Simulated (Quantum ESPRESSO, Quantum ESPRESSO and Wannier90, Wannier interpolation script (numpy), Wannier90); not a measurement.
# MnAs: Hall response at cheaper and tighter settings

Cheaper and tighter settings are run for MnAs. Which results move, and what do they cost?

Calculated with Quantum ESPRESSO and Wannier90; PBE, plane waves, spinors with spin–orbit coupling; Wannier interpolation.

Report form: the programs' logs are mostly left out.

The database entry behind the starting cell differs from later determinations by our own check (0.1 to 0.3 % short, probably kX units), so it need not match the best structure at ambient conditions.

## (1) The structure

It takes space group P6_3/mmc (No. 194, hexagonal). The conventional cell has a = 3.710 Å, b = 3.710 Å, c = 5.691 Å, α = 90.00°, β = 90.00°, γ = 120.00°. Nearest to Mn lie 6 As at 2.57 Å and 2 Mn at 2.85 Å. Nearest to As lie 6 Mn at 2.57 Å. Farther neighbours are not listed.

The cell is taken from the Crystallography Open Database. 

## (2) The state with spin–orbit coupling, Quantum ESPRESSO

Without spin–orbit coupling the anomalous Hall conductivity of a collinear magnet vanishes, so the run uses two-component states. It also sets the energy scale for the windows of the Wannier step. With the coupling on, the direction of the moments lowers the symmetry and decides which components may be finite.

Starting order: parallel moments, majority spin along (0.00, 0.00, 1.00).

File scf.in:

```
&control
  calculation = 'scf', prefix = 'w', outdir = './tmp', pseudo_dir = './pseudo'
/
&system
  ibrav = 0, nat = 4, ntyp = 2
  ecutwfc = 72
  occupations = 'smearing', smearing = 'fd', degauss = 0.003675
  nbnd = 91
  noncolin = .true., lspinorb = .true.
  starting_magnetization(1) = 0.350, angle1(1) = 0.0000, angle2(1) = 0.0000
/
&electrons
  conv_thr = 1e-09, mixing_beta = 0.4, mixing_mode = 'plain', electron_maxstep = 100
/
CELL_PARAMETERS angstrom
 3.71000000 0.00000000 0.00000000
 -1.85500000 3.21295425 0.00000000
 0.00000000 0.00000000 5.69100000
ATOMIC_SPECIES
 Mn 1.0 Mn.upf
 As 1.0 As.upf
ATOMIC_POSITIONS crystal
 Mn 0.00000000 0.00000000 0.00000000
 Mn 0.00000000 0.00000000 0.50000000
 As 0.33333333 0.66666667 0.25000000
 As 0.66666667 0.33333333 0.75000000
K_POINTS automatic
 5 5 3 0 0 0
```

Launch:

```bash
$ OMP_NUM_THREADS=1 mpirun -n 4 pw.x -nk 4 -in scf.in > scf.out
```

It took 69 s on 4 MPI ranks of Arm Neoverse V2, shared host.

This step gave:

* Fermi energy: 13.45 eV
* magnetization: 0, 0, 6.74 μB
* absolute magnetization: 7.37 μB

The run ends ferromagnetic, in the typed pattern.

## (3) States on the Wannier mesh

This interface needs every point of a uniform mesh, without symmetry, and many empty states for the outer window.

File nscf.in:

```
&control
  calculation = 'nscf', prefix = 'w', outdir = './tmp', pseudo_dir = './pseudo', verbosity = 'low'
/
&system
  ibrav = 0, nat = 4, ntyp = 2
  ecutwfc = 72
  occupations = 'smearing', smearing = 'fd', degauss = 0.003675
  nbnd = 142
  noncolin = .true., lspinorb = .true.
  starting_magnetization(1) = 0.350, angle1(1) = 0.0000, angle2(1) = 0.0000
  nosym = .true., noinv = .true.
/
&electrons
  conv_thr = 1e-09, mixing_beta = 0.4, mixing_mode = 'plain', electron_maxstep = 100, diago_full_acc = .true.
/
CELL_PARAMETERS angstrom
 3.71000000 0.00000000 0.00000000
 -1.85500000 3.21295425 0.00000000
 0.00000000 0.00000000 5.69100000
ATOMIC_SPECIES
 Mn 1.0 Mn.upf
 As 1.0 As.upf
ATOMIC_POSITIONS crystal
 Mn 0.00000000 0.00000000 0.00000000
 Mn 0.00000000 0.00000000 0.50000000
 As 0.33333333 0.66666667 0.25000000
 As 0.66666667 0.33333333 0.75000000
K_POINTS crystal
48
 0.0000000000 0.0000000000 0.0000000000 0.02083333
 0.0000000000 0.0000000000 0.3333333333 0.02083333
 0.0000000000 0.0000000000 0.6666666667 0.02083333
 ... (the rest of the uniform mesh)
```

Launch:

```bash
$ OMP_NUM_THREADS=1 mpirun -n 4 pw.x -nk 4 -in nscf.in > nscf.out
```

Wall time 5.5 min (4 MPI ranks).

## (4) The interface to Wannier90

Overlaps between neighbouring points give spreads and the position operator; the spin matrices serve the spin current.

File pw2wan.in:

```
&inputpp
  outdir = './tmp', prefix = 'w', seedname = 'w'
  write_mmn = .true., write_amn = .true., write_spn = .true., spn_formatted = .true.
/
```

Launch:

```bash
$ OMP_NUM_THREADS=1 mpirun -n 4 pw2wannier90.x -in pw2wan.in > pw2wannier90.out
```

Run time: 49 s. Hardware: 4 MPI ranks; 3.3 min of CPU time.

## (5) Wannier90

The subspace is chosen for smoothness across the zone with the frozen states kept; with no localisation steps the functions are the projections of the trial orbitals on that subspace.

File w.win:

```
num_wann = 52
num_bands = 106
exclude_bands = 1-36
dis_win_max = 44.18
dis_froz_max = 15.45
dis_num_iter = 100
dis_conv_tol = 1e-7
dis_mix_ratio = 0.8
num_iter = 0
conv_tol = 1e-6
conv_window = 4
num_print_cycles = 50
guiding_centres = true
spinors = true
spn_formatted = true
write_u_matrices = true
begin projections
f=0.000000,0.000000,0.000000:s;p;d
f=0.000000,0.000000,0.500000:s;p;d
f=0.333333,0.666667,0.250000:s;p
f=0.666667,0.333333,0.750000:s;p
end projections
begin unit_cell_cart
ang
 3.71000000 0.00000000 0.00000000
 -1.85500000 3.21295425 0.00000000
 0.00000000 0.00000000 5.69100000
end unit_cell_cart
begin atoms_frac
Mn 0.00000000 0.00000000 0.00000000
Mn 0.00000000 0.00000000 0.50000000
As 0.33333333 0.66666667 0.25000000
As 0.66666667 0.33333333 0.75000000
end atoms_frac
mp_grid = 4 4 3
begin kpoints
 0.0000000000 0.0000000000 0.0000000000
 0.0000000000 0.0000000000 0.3333333333
 0.0000000000 0.0000000000 0.6666666667
 ... (the rest of the uniform mesh)
end kpoints
```

Launch:

```bash
$ OMP_NUM_THREADS=1 mpirun -n 4 wannier90.x w > wannier90.out
```

This step gave:

```yaml
gauge_invariant_spread: 41.04 Å²
diagonal_spread: 0.005612 Å²
off_diagonal_spread: 28.36 Å²
total_spread: 69.40 Å²
```

Interpolated by postw90 (geninterp) along a path through the zone, the model misses the run's bands near the Fermi energy by 18 meV r.m.s. (121 meV at most).

## (6) Berry-phase sums

The Berry curvature peaks sharply where spin–orbit coupling splits states near the Fermi energy, so the sum is repeated on finer meshes, and a temperature smooths the occupation step.

A script takes Wannier90's subspace and gauge as they are, with no iterations of its own, and reads the exact spin matrices. Pairs of states closer than 0.02 eV are damped in the spin and orbital sums (the key broadening serves the optics alone). Meshes are rounded to multiples of the Wannier mesh, and the results are averaged over the point group, which imposes its zeros and equalities. Vectors are given as (σ_yz, σ_zx, σ_xy). The axis is that of the majority spin, which the programs print as a positive magnetization (up less down electrons); the magnetic moment of electrons points against their spin, so papers that count along it give the other sign.

File berry.in:

```
seed = w
model = wannier90
reduce_mesh = true
fermi_energy = 13.44805
temperature = 300
threads = 4
electrons = 24
moments = -0.000 -0.000 3.334  0.000 0.000 3.334  -0.000 -0.000 -0.105  -0.000 -0.000 -0.105
meshes = 28 28 21  60 60 45  88 88 66
outer_window = 0.11 44.18
frozen_window = 0.11 15.45
broadening = 0.05
plane = -0.0 -0.5 -0.5  0 1 0  0 0 1
plane_points = 61
node_window = 0.2
node_mesh = 10
```

Launch:

```bash
$ python berry.py berry.in
```

Run time: 2.7 min. Hardware: 4 threads; peak memory 0.6 GiB; 8.9 min of CPU time.

Counting electrons on the dense mesh moves the Fermi energy by +59 meV from the typed one; the mesh and smearing of the self-consistent run and the miss of the model all enter. All sums of the script use the moved value.

The model follows the run's bands within 1.5 eV of the Fermi energy to 18 meV r.m.s. and 121 meV at worst, inside the 50 and 400 meV that were set as limits.

On the meshes from coarse to fine the Hall conductivity along the spin axis at 300 K reads -543, -784 and -733 S/cm. The last step changes it by about 7 %.

On the meshes from coarse to fine the spin Hall component z:xy at 300 K reads -3, 36 and 12 (hbar/e) S/cm. The value is small, and the last step changes it by about 24.

T = 300 K, mesh [88, 88, 66]. Anomalous Hall conductivity, xy against shift of the Fermi energy, zero at the neutral filling:

shift of the Fermi energy (eV), anomalous Hall conductivity, xy (S/cm) and a bar from the least value:
```
    -1.50       -141 ##########################
    -1.40       -168 #########################
    -1.35       -190 #########################
    -1.25       -242 #######################
    -1.20       -286 ######################
    -1.10       -437 ###################
    -1.00       -698 ##############
    -0.95       -718 #############
    -0.85       -680 ##############
    -0.75       -452 ###################
    -0.70       -333 #####################
    -0.60       -259 #######################
    -0.55       -251 #######################
    -0.45       -190 #########################
    -0.35       -193 ########################
    -0.30       -244 #######################
    -0.20       -307 ######################
    -0.10       -425 ###################
    -0.05       -567 ################
     0.00       -733 #############
     0.05       -897 #########
     0.10       -871 ##########
     0.20       -618 ###############
     0.30       -303 ######################
     0.35        -39 ############################
     0.45       -530 #################
     0.55       -224 ########################
     0.60        -54 ###########################
     0.70        -71 ###########################
     0.75       -278 #######################
     0.85       -719 #############
     0.95      -1137 ####
     1.00      -1323 
     1.10      -1068 ######
     1.20          0 #############################
     1.25         62 ##############################
     1.35       -113 ##########################
     1.40        -88 ###########################
     1.50       -160 #########################
```

T = 300 K, mesh [88, 88, 66]. Spin Hall conductivity, z:xy against shift of the Fermi energy, zero at the neutral filling:

| shift of the Fermi energy (eV) | spin Hall conductivity, z:xy ((hbar/e) S/cm) |
| --- | --- |
| -1.50 | 131 |
| -1.40 | 135 |
| -1.30 | 146 |
| -1.20 | 166 |
| -1.10 | 225 |
| -1.00 | 328 |
| -0.90 | 279 |
| -0.80 | 199 |
| -0.65 | 120 |
| -0.55 | 94.9 |
| -0.45 | 72.9 |
| -0.35 | 77.1 |
| -0.25 | 92.7 |
| -0.15 | 67.7 |
| -0.05 | 34.8 |
| 0.00 | 12.2 |
| 0.05 | 0 |
| 0.15 | 30.7 |
| 0.25 | 67.7 |
| 0.35 | 32.9 |
| 0.45 | -151 |
| 0.55 | -241 |
| 0.65 | -374 |
| 0.80 | -187 |
| 0.90 | 18.3 |
| 1.00 | -227 |
| 1.10 | -168 |
| 1.20 | 232 |
| 1.30 | 272 |
| 1.40 | 247 |
| 1.50 | 295 |

## (7) SCF on spinors, Quantum ESPRESSO

The chain is run anew with the cutoff, the self-consistent mesh and the top of the frozen window raised together, so their effects aren't told apart.

Starting order: parallel moments, majority spin along (0.00, 0.00, 1.00).

Changes to scf.in since step 2:

```diff
@@ -5,3 +5,3 @@
   ibrav = 0, nat = 4, ntyp = 2
-  ecutwfc = 72
+  ecutwfc = 82
   occupations = 'smearing', smearing = 'fd', degauss = 0.003675
@@ -27,2 +27,2 @@
 K_POINTS automatic
- 5 5 3 0 0 0
+ 7 7 4 0 0 0
```

Launch:

```bash
$ OMP_NUM_THREADS=1 mpirun -n 4 pw.x -nk 4 -in scf.in > scf.out
```

It took 2.9 min on 4 MPI ranks.

Numbers from this step:

```yaml
fermi_energy: 13.54 eV
magnetization: 0, 0, 6.43 μB
absolute_magnetization: 7.23 μB
```

The run ends ferromagnetic, in the typed pattern.

Against the run before, the free energy moves by -139 meV an atom.

## (8) Wannier90

Wannier90 is run for this member, with no localisation steps.

Changes to w.win since step 5:

```diff
@@ -3,4 +3,4 @@
 exclude_bands = 1-36
-dis_win_max = 44.18
-dis_froz_max = 15.45
+dis_win_max = 44.14
+dis_froz_max = 16.54
 dis_num_iter = 100
```

Launch:

```bash
$ OMP_NUM_THREADS=1 mpirun -n 4 wannier90.x w > wannier90.out
```

This step gave:

```
gauge-invariant spread : 41.81 Å²
diagonal spread        : 0.006918 Å²
off-diagonal spread    : 28.38 Å²
total spread           : 70.20 Å²
```

Interpolated by postw90 (geninterp) along a path through the zone, the model misses the run's bands near the Fermi energy by 15 meV r.m.s. (99 meV at most).

## (9) Berry-phase sums

The same sums are made on Wannier90's model.

File berry.in:

```
seed = w
model = wannier90
reduce_mesh = true
fermi_energy = 13.53704
temperature = 300
threads = 4
electrons = 24
moments = 0.000 -0.000 3.244  -0.000 0.000 3.244  -0.000 0.000 -0.130  0.000 -0.000 -0.130
meshes = 28 28 21  60 60 45  88 88 66
outer_window = 0.1 44.14
frozen_window = 0.1 16.54
broadening = 0.05
plane = -0.0 -0.5 -0.5  0 1 0  0 0 1
plane_points = 61
node_window = 0.2
node_mesh = 10
```

Launch:

```bash
$ python berry.py berry.in
```

The job ended after 2.8 min (4 threads; peak memory 0.59 GiB; 8.9 min of CPU time).

The model follows the run's bands within 1.5 eV of the Fermi energy to 15 meV r.m.s. and 99 meV at worst, inside the 50 and 400 meV that were set as limits.

On the meshes from coarse to fine the Hall conductivity along the spin axis at 300 K reads -576, -881 and -658 S/cm. The last step changes it by about 34 %, so the sum is not converged.

On the meshes from coarse to fine the spin Hall component z:xy at 300 K reads -27, 2 and -7 (hbar/e) S/cm. The value is small, and the last step changes it by about 10.

## (10) The state with spin–orbit coupling, Quantum ESPRESSO

The chain is run anew with the cutoff, the self-consistent mesh, the Wannier mesh and the top of the frozen window raised together, so their effects aren't told apart.

Starting order: parallel moments, majority spin along (0.00, 0.00, 1.00).

Changes to scf.in since step 7:

```diff
@@ -5,3 +5,3 @@
   ibrav = 0, nat = 4, ntyp = 2
-  ecutwfc = 82
+  ecutwfc = 96
   occupations = 'smearing', smearing = 'fd', degauss = 0.003675
@@ -27,2 +27,2 @@
 K_POINTS automatic
- 7 7 4 0 0 0
+ 8 8 5 0 0 0
```

Launch:

```bash
$ OMP_NUM_THREADS=1 mpirun -n 4 pw.x -nk 4 -in scf.in > scf.out
```

It took 4.9 min on 4 MPI ranks; 20 min of CPU time.

Read from the output:

```
Fermi energy           : 13.50 eV
magnetization          : 0, 0, 6.47 μB
absolute magnetization : 7.23 μB
```

The run ends ferromagnetic, in the typed pattern.

Against the run before, the free energy moves by -8.7 meV an atom.

## (11) Wannier90

Changes to w.win since step 8:

```diff
@@ -4,3 +4,3 @@
 dis_win_max = 44.14
-dis_froz_max = 16.54
+dis_froz_max = 17.5
 dis_num_iter = 100
@@ -34,3 +34,3 @@
 end atoms_frac
-mp_grid = 4 4 3
+mp_grid = 5 5 3
 begin kpoints
```

Launch:

```bash
$ OMP_NUM_THREADS=1 mpirun -n 4 wannier90.x w > wannier90.out
```

This step gave:

```yaml
gauge_invariant_spread: 43.79 Å²
diagonal_spread: 0.008415 Å²
off_diagonal_spread: 29.48 Å²
total_spread: 73.27 Å²
```

Interpolated by postw90 (geninterp) along a path through the zone, the model misses the run's bands near the Fermi energy by 9 meV r.m.s. (52 meV at most).

## (12) Sums over the zone

File berry.in:

```
seed = w
model = wannier90
reduce_mesh = true
fermi_energy = 13.49574
temperature = 300
threads = 4
electrons = 24
moments = -0.000 -0.000 3.251  0.000 0.000 3.251  0.000 -0.000 -0.125  0.000 0.000 -0.125
meshes = 30 30 18  65 65 39  95 95 57
outer_window = 0.1 44.14
frozen_window = 0.1 17.5
broadening = 0.05
plane = -0.0 -0.5 -0.5  0 1 0  0 0 1
plane_points = 61
node_window = 0.2
node_mesh = 10
```

Launch:

```bash
$ python berry.py berry.in
```

Run time: 3 min. Hardware: 4 threads; peak memory 0.79 GiB.

The model follows the run's bands within 1.5 eV of the Fermi energy to 9 meV r.m.s. and 52 meV at worst, inside the 50 and 400 meV that were set as limits.

On the meshes from coarse to fine the Hall conductivity along the spin axis at 300 K reads -604, -630 and -681 S/cm. The last step changes it by about 7 %, in the same direction as the step before and not much less, so it is still drifting.

On the meshes from coarse to fine the spin Hall component z:xy at 300 K reads -37, -26 and -26 (hbar/e) S/cm. The value is small, and the last step changes it by about 0.6.

## (13) Trends

| run | Hall conductivity along the spin axis (S/cm) | spin Hall conductivity ((hbar/e) S/cm) | miss along the path near the Fermi energy, r.m.s. (eV) |
| --- | --- | --- | --- |
| 979.6 eV, SCF 5×5×3, Wannier 4×4×3 | -733 | 12 | 0.0182 |
| 1115.7 eV, SCF 7×7×4, Wannier 4×4×3 | -658 | -7 | 0.0148 |
| 1306.1 eV, SCF 8×8×5, Wannier 5×5×3 | -681 | -26 | 0.009 |

The runs together. Anomalous Hall conductivity against shift of the Fermi energy, zero at the neutral filling:

| shift of the Fermi energy (eV) | 979.6 eV, SCF 5×5×3, Wannier 4×4×3 (S/cm) | 1115.7 eV, SCF 7×7×4, Wannier 4×4×3 (S/cm) | 1306.1 eV, SCF 8×8×5, Wannier 5×5×3 (S/cm) |
| --- | --- | --- | --- |
| -1.50 | -141 | -150 | -169 |
| -1.40 | -168 | -158 | -166 |
| -1.30 | -212 | -189 | -184 |
| -1.20 | -286 | -245 | -227 |
| -1.10 | -437 | -328 | -322 |
| -1.00 | -698 | -542 | -573 |
| -0.90 | -703 | -686 | -684 |
| -0.80 | -602 | -641 | -619 |
| -0.65 | -276 | -432 | -400 |
| -0.55 | -251 | -268 | -267 |
| -0.45 | -190 | -236 | -249 |
| -0.35 | -193 | -96.8 | -159 |
| -0.25 | -285 | -266 | -180 |
| -0.15 | -334 | -317 | -328 |
| -0.05 | -567 | -474 | -514 |
| 0.00 | -733 | -658 | -681 |
| 0.05 | -897 | -780 | -716 |
| 0.15 | -778 | -720 | -487 |
| 0.25 | -497 | -574 | -256 |
| 0.35 | -39.3 | -463 | -243 |
| 0.45 | -530 | -590 | -540 |
| 0.55 | -224 | -281 | -375 |
| 0.65 | 46.7 | -6.4 | -55.9 |
| 0.80 | -548 | -278 | -395 |
| 0.90 | -938 | -1001 | -936 |
| 1.00 | -1323 | -1407 | -1396 |
| 1.10 | -1068 | -620 | -566 |
| 1.20 | 0.4 | 110 | 60.5 |
| 1.30 | -63 | -116 | -140 |
| 1.40 | -88.5 | -145 | -219 |
| 1.50 | -160 | -330 | -260 |

## (14) Outcome

| Property | Result |
| --- | --- |
| Hall conductivity along the spin axis, 979.6 eV, SCF 5×5×3, Wannier 4×4×3 | -733 S/cm |
| Hall conductivity along the spin axis, 1115.7 eV, SCF 7×7×4, Wannier 4×4×3 | -658 S/cm, in doubt |
| Hall conductivity along the spin axis, 1306.1 eV, SCF 8×8×5, Wannier 5×5×3 | -681 S/cm |

**Reading.** From the first to the last of the runs compared the Hall conductivity along the spin axis goes from -733 to -681 S/cm; the last two runs differ by about 23, less than the last mesh step of their own sums (223), so at the Fermi energy no effect of these settings is shown. In doubt for 979.6 eV, SCF 5×5×3, Wannier 4×4×3: the spin Hall value (not converged in the mesh; on the coarsest mesh the averaging over the point group removed a part that isn't small against it). In doubt for 1115.7 eV, SCF 7×7×4, Wannier 4×4×3: the Hall value (not converged in the mesh) and the spin Hall value (its sign changes between the meshes; on the coarsest mesh the averaging over the point group removed a part that isn't small against it). In doubt for 1306.1 eV, SCF 8×8×5, Wannier 5×5×3: the spin Hall value (on the coarsest mesh the averaging over the point group removed a part that isn't small against it). The spin Hall value goes 12? → -7? → -26? (? marks a value in doubt). The net moment goes 6.74 → 6.43 → 6.47 μB, and the miss along the path 18 → 15 → 9 meV. Only the intrinsic part is computed; wherever there are carriers, scattering adds side-jump and skew parts of either sign. The typed magnetic state was kept; it was not shown to be the lowest, and a real sample may order otherwise.

[Logs and program files are shortened in this print: banners, set-up blocks, solver, clock and traceback lines can be left out without a mark of their own.]

[Logs are printed without paths, hosts, clocks, repeated set-up lines and the standing remarks that a program may print on its own settings, such as how far it seeks lower states.]

[Hosts, paths, dates, database ids (printed as entryN), source tags and the programs' standing remarks are cut or masked in the printed files.]

[Where a cell is said to come from a database of computed structures, the database is the Materials Project.]

[Lattice constants of own cells that a recipe calls measured were typed without a cited source.]

[This study's Quantum ESPRESSO runs used version 7.5.]
